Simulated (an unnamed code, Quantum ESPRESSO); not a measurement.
# Equation of state of zinc blende InP

How stiff is zinc blende InP under hydrostatic load? Each row relaxes cell and atoms at a set pressure. The real crystal leaves this structure near 10.8 GPa (pmc:5775340), so the highest rows describe a metastable cell.

Calculated with Quantum ESPRESSO 7.5, PBEsol, GBRV 1.5 ultrasoft potentials, cutoff 680 eV, Fermi–Dirac smearing 0.02 eV, k-mesh 8×8×8, no spin polarisation, no spin-orbit coupling.

The series also meant to hold 30 (pressure); those runs didn't finish, missed their thresholds or give no value for this table.

Reference cell, relaxed at zero pressure with PBEsol (F-43m): a = 4.1532 Å, b = 4.1532 Å, c = 4.1532 Å, α = 60.00°, β = 60.00°, γ = 60.00°.

```
atom       x       y       z
  In  0.0000  0.0000  0.0000
   P  0.7500  0.7500  0.7500
```

```
V (Å³/atom)    V/V0  P (GPa)  E − E0 (meV/atom)
    27.0784  1.0691   −3.834               21.4
    23.7764  0.9387    4.913               23.3
    22.6010  0.8923    9.928               77.6
    21.6614  0.8552   14.996              150.7
```

V0 = 25.3277 Å³ an atom, where the residual pressure P0 is +0.008 GPa. **Question.** Fit the Birch–Murnaghan law and give the pressure and the energy at V = 20.8812 Å³ an atom, a row left out above.

With the Eulerian strain f = ½[(V0/V)^(2/3) − 1] and F = (P − P0)/[3f(1 + 2f)^(5/2)], the third-order law is the line F = B0 + (3/2) B0 (B′ − 4) f.

| f | F (GPa) |
| --- | --- |
| 0.05494 | 70.08 |
| 0.03945 | 69.33 |
| 0.02152 | 68.38 |
| −0.02179 | 65.70 |

A straight line through the 4 rows: the means are 0.02353 for f and 68.373 for F, Σ(Δx)² = 0.003298 and ΣΔxΔy = 0.19, so the slope is 0.19/0.003298 = 57.605 and the intercept 68.373 − (57.605)(0.02353) = 67.017.

Hence B0 = 67.0 GPa and B′ = 4 + (57.6)/(1.5 × 67.0) = 4.57. For the withheld volume f = 0.06867, F = 70.97 GPa and P = 20.18 GPa, an extrapolation past the fitted rows. The run itself gives 20.09 GPa, so the estimate misses by 0.09 GPa, more than the largest misfit of the fitted rows (0.02 GPa).

Integrating the same law gives E − E0 = (9/2) B0 V0 f²[1 + (B′ − 4) f] + P0(V0 − V), with 1 GPa Å³ = 6.2415 meV: 233.9 meV an atom. The run itself gives 236.3 meV, so the estimate misses by 2.4 meV; the fitted rows themselves lie up to 2.1 meV off the law.

The same fit over all rows at other levels or in other programs gives B0 = 67 GPa with PBEsol (unnamed code).

Measured cost of this study's runs, whether or not they are used above (PBEsol, InP, 2 atoms, k-mesh 8×8×8), on shared hosts:

| program | run | cutoff | hardware | runs | wall time |
| --- | --- | --- | --- | --- | --- |
| unnamed code | cell relaxation | 600 eV | 4 threads of Arm Neoverse V1 | 1 | 4.3 s |
| unnamed code | cell relaxation and bands | 600 eV | 4 threads of Arm Neoverse V1 | 6 | 4.4 to 8.1 s each |

[Logs are printed without paths, hosts, clocks, repeated set-up lines and the standing remarks that a program may print on its own settings, such as how far it seeks lower states.]
